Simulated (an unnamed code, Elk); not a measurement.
# TiTe2 (model structure): what the settings do to the optical spectrum

How far do the settings move the optical read-outs of TiTe2 (model structure)? The structure is a model built here, which may or may not match a known phase. The cell is first relaxed with the unnamed code.

Method: DFT, LDA, all-electron APW+lo, Dirac cores, scalar-relativistic bands, independent-particle optical response without local fields, in Elk 11.2.3 (patched build).

Report form: the programs' logs are mostly left out.

### 1. The starting structure

The cell holds 3 atoms: 2 Te and 1 Ti. Cell: a = 3.822 Å, b = 3.822 Å, c = 30.425 Å, α = 90.0°, β = 90.0°, γ = 120.0°. All Se replaced by Te in a single layer of TiSe2. Vacuum lies along c. The height across the vacuum is the one that the program set for its solve, not the one typed.

### 2. Relaxation

The structure was built or cut out here, so it is relaxed before any spectrum is computed.

This step: DFT, LDA, plane-wave PAW, default files, scalar-relativistic, relaxation (unnamed code).

input.yaml reads:

```yaml
crystal:
  lattice:
    - [3.8224160001, 0.0, 0.0]
    - [-1.911208, 3.3103093599, 0.0]
    - [0.0, 0.0, 19.0644416]
  atoms:
    - { symbol: Te, position: [0.0, 0.0, 0.58688063] }
    - { symbol: Te, position: [0.6666666667, 0.3333333333, 0.41311937] }
    - { symbol: Ti, position: [0.3333333333, 0.6666666667, 0.5] }
  periodic: [true, true, false]
kpoints:
  mp_grid: { grid: [7, 7, 1] }
scf:
  occupations: { method: fermi_dirac, width: 0.05 }
hamiltonian:
  xc: lda
output:
  forces: true
  stress: true
relax:
  f_tol: 0.02
  max_steps: 50
  cell: {}
```

Started as:

```sh
$ dft run input.yaml --threads 2 --pin off --max-ram 5120MiB --backend cpu --events-out ev --progress --plain --runs-dir out
```

Wall time 38 s (2 threads of Arm Neoverse N1, shared host); peak memory 0.54 GiB; 72 s of CPU time.

With the open boundary the program solves in a cell lengthened to 30.4 Å along the normal; volumes below are of that cell.

The steps of the relaxation:

```csv
step,energy less that of the first step (eV),largest force component (eV/Å),volume (Å³)
1,0.0000,0.1257,384.98
2,-0.0947,0.1445,360.23
3,-0.0975,0.3448,338.11
4,-0.1153,0.0375,347.81
5,-0.1160,0.0020,345.80
6*,-0.1144,0.0021,345.80
```

Relaxation steps marked * repeat the geometry before them on a plane-wave basis chosen anew for their cell, so energy and pressure can jump there.

The run keeps the 12 symmetry operations that it works with, so distortions that break them were not tested.

```csv
cell as run,before,after,change
a (Å),3.822,3.623,-5.2 %
b (Å),3.822,3.623,-5.2 %
```

The atoms that moved most (Å, along periodic axes as changes of fractional coordinates times the final cell, across vacuum about the mean position):

```
atom     dx     dy      dz  length
 Te1  0.000  0.000   0.086   0.086
 Te2  0.000  0.000  -0.086   0.086
```

The relaxed structure:

```xyz
3
Lattice="3.6227 0.0000 0.0000 -1.8113 3.1373 0.0000 0.0000 0.0000 30.4253" Properties=species:S:1:pos:R:3
Te    0.0000    0.0000   11.2747
Te    1.8113    1.0458    7.7897
Ti    0.0000    2.0915    9.5322
```

The relaxation ends with a largest force component of 0.0021 eV/Å.

### 3. Ground state

First the ground state: is it a metal or has it a gap?

This step: DFT, LDA, all-electron APW+lo, Dirac cores, scalar-relativistic bands, ground state (Elk 11.2.3 (patched build)).

The cell differs from the one that the last finished run ended in (c 30.425 → 19.064 Å).

elk.in reads:

```
tasks
  0
  120

xctype
  3

nempty
  11

lorbcnd
  .true.

rgkmax
  7.0

swidth
  0.0018375

maxscl
  100

epsengy
  1e-05

sppath
  './'

avec
  6.845827439600 0.000000000000 0.000000000000
  -3.422913719800 5.928660472618 0.000000000000
  0.000000000000 0.000000000000 36.026573342922

atoms
  2
  'Te.in'
  2
  0.000000000000 0.000000000000 0.591399350300   0.000 0.000 0.000
  0.666666666667 0.333333333333 0.408600649700   0.000 0.000 0.000
  'Ti.in'
  1
  0.333333333333 0.666666666667 0.500000000000   0.000 0.000 0.000

ngridk
  10 10 1

vkloff
  0.2500 0.5000 0.0000
```

Started as:

```sh
$ OMP_NUM_THREADS=2 elk
```

This step gave:

* total energy: -14435 Ha
* Fermi energy: -0.9523 eV
* DOS at the Fermi level: 1.636 states/eV/cell

There are states at the Fermi level within the smearing, so the occupations stay smeared and the carriers get a Drude term.

### 4. Independent particles

The spectrum is a sum over vertical transitions between filled and empty bands at the fixed density, so many empty bands are needed.

This step: DFT, LDA, all-electron APW+lo, Dirac cores, scalar-relativistic bands, independent-particle optical response without local fields (Elk 11.2.3 (patched build)).

Edit elk.in of step 3 so:

```diff
@@ -1,4 +1,10 @@
 tasks
-  0
-  120
+  121
+
+optcomp
+  1 1
+  3 3
+
+intraband
+  .true.
 
@@ -17,9 +23,7 @@
 swidth
-  0.0018375
+  0.0073499
 
-maxscl
-  100
-
-epsengy
-  1e-05
+wplot
+  400 100 0
+  0.0 1.10248
```

Started as:

```sh
$ OMP_NUM_THREADS=2 elk
```

Sum at mesh points, not converged in k. Table of absorbance of the free sheet, E ∥ x by photon energy; read off at these points:

photon energy (eV), absorbance of the free sheet, E ∥ x (%) and a bar from the least value:
```
     0.50        9.2 ################
     1.00        4.3 ####
     1.50        5.7 #######
     2.00        7.0 ###########
     2.50        8.0 #############
     3.00        9.6 #################
     3.50       12.6 #########################
     4.00       12.3 ########################
     4.28       13.5 ###########################
     4.50       12.7 #########################
     5.00       10.1 ##################
     5.50        7.3 ###########
     6.00        7.1 ###########
     6.50        9.2 ################
     7.00       11.8 #######################
     7.50       14.1 #############################
     7.72       14.7 ##############################
     8.00       14.2 #############################
     8.50       13.5 ###########################
     9.00       10.0 ##################
     9.50        9.6 #################
    10.00        7.9 #############
    10.50        7.8 #############
    11.00        6.8 ##########
    11.50        6.0 ########
    12.00        6.1 #########
    12.50        5.5 #######
    13.00        4.7 #####
    13.50        4.4 ####
    14.00        3.8 ###
    14.50        3.2 #
    15.00        2.7
```

The most distinct maxima of the absorbance of the free sheet, E ∥ x lie at 4.28 and 7.72 eV, the highest at 7.72 eV.

### 5. RPA with local fields

The induced potential is part of this response.

This step: DFT, LDA, all-electron APW+lo, Dirac cores, scalar-relativistic bands, RPA, optical limit (Elk 11.2.3 (patched build)).

Edit elk.in of step 4 so:

```diff
@@ -1,3 +1,9 @@
 tasks
-  121
+  320
+
+fxctype
+  1
+
+gmaxrf
+  2
```

Started as:

```sh
$ OMP_NUM_THREADS=2 elk
```

The run was cut off at its time limit.

### 6. Loss at larger momentum

The inverse dielectric function at finite momentum is what electrons and inelastic X-rays measure.

This step: DFT, LDA, all-electron APW+lo, Dirac cores, scalar-relativistic bands, RPA, finite momentum transfer (Elk 11.2.3 (patched build)).

Edit elk.in of step 5 so:

```diff
@@ -9,8 +9,4 @@
 
-optcomp
-  1 1
-  3 3
-
-intraband
-  .true.
+vecql
+  0.800000000000 0.000000000000 0.000000000000
 
@@ -33,3 +29,3 @@
   400 100 0
-  0.0 1.10248
+  0.0 1.46997
```

Started as:

```sh
$ OMP_NUM_THREADS=2 elk
```

The run was cut off at its time limit.

### 7. Broadening, 0.05 eV

In Elk the same width broadens the lines, damps the carriers and smears the Fermi surface, so the Drude weight can move with it.

This step: DFT, LDA, all-electron APW+lo, Dirac cores, scalar-relativistic bands, independent-particle optical response without local fields (Elk 11.2.3 (patched build)).

Edit elk.in of step 6 so:

```diff
@@ -1,12 +1,10 @@
 tasks
-  320
+  121
 
-fxctype
-  1
+optcomp
+  1 1
+  3 3
 
-gmaxrf
-  2
-
-vecql
-  0.800000000000 0.000000000000 0.000000000000
+intraband
+  .true.
 
@@ -25,3 +23,3 @@
 swidth
-  0.0073499
+  0.0018375
 
@@ -29,3 +27,3 @@
   400 100 0
-  0.0 1.46997
+  0.0 1.10248
```

Started as:

```sh
$ OMP_NUM_THREADS=2 elk
```

The absorbance of the free sheet has structure finer than the step of the table below, so its rows give means over 0.5 eV, whole bins alone (the curve runs from 0.3 to 15.4 eV). Peaks (eV: height): base run 4.28: 13.5, 7.72: 14.7; broadening, 0.05 eV 3.52: 15.5, 4.20: 15.5, 7.35: 15.7, 7.72: 18.0, 8.25: 17.0, 8.47: 15.8, 9.38: 13.3.

The runs together. The absorbance of the free sheet by photon energy; means over each step:

| photon energy (eV) | base run (%) | broadening, 0.05 eV (%) |
| --- | --- | --- |
| 1.0 | 4.68 | 2.47 |
| 1.5 | 5.48 | 5.49 |
| 2.0 | 6.85 | 7.14 |
| 2.5 | 8.09 | 7.95 |
| 3.0 | 9.78 | 9.59 |
| 3.5 | 12.1 | 13.4 |
| 4.0 | 12.5 | 12.7 |
| 4.5 | 12.6 | 13.4 |
| 5.0 | 10.0 | 10.1 |
| 5.5 | 7.50 | 6.42 |
| 6.0 | 7.31 | 6.28 |
| 6.5 | 9.21 | 9.09 |
| 7.0 | 11.9 | 12.1 |
| 7.5 | 14.2 | 15.3 |
| 8.0 | 14.3 | 14.9 |
| 8.5 | 13.2 | 14.0 |
| 9.0 | 10.3 | 9.28 |
| 9.5 | 9.56 | 9.75 |
| 10.0 | 8.00 | 7.64 |
| 10.5 | 7.69 | 7.75 |
| 11.0 | 6.80 | 6.55 |
| 11.5 | 6.04 | 5.78 |
| 12.0 | 6.07 | 6.11 |
| 12.5 | 5.52 | 5.42 |
| 13.0 | 4.70 | 4.44 |
| 13.5 | 4.32 | 4.18 |
| 14.0 | 3.80 | 3.67 |
| 14.5 | 3.20 | 3.01 |
| 15.0 | 2.70 | 2.42 |

### 8. What came out

**Reading.** The carriers' damping of 0.2 eV is typed, not computed; it shapes the response at the lowest energies. Spin-orbit coupling is left out although heavy atoms are present. The curves end at 15 eV, about where the summed bands run out. In the base run the cell is 19.1 Å high, and the in-plane polarisability is (ε − 1) times that height over 4π; a run in another cell uses its own height. In the base run the sum runs over mesh points 0.20 Å⁻¹ apart with no interpolation, so peaks are partly noise of the mesh, and the Drude plasma energy, a sum over the Fermi surface, isn't converged. Besides steps told in other documents, this task had 3 steps that ran out of time; those not told in a step above aren't shown.

[Machine, clock and banner lines and Python warnings are left out of the logs.]

[Logs are printed without paths, hosts, clocks, repeated set-up lines and the standing remarks that a program may print on its own settings, such as how far it seeks lower states.]

[Hosts, paths, dates, database ids (printed as entryN), source tags and the programs' standing remarks are cut or masked in the printed files.]
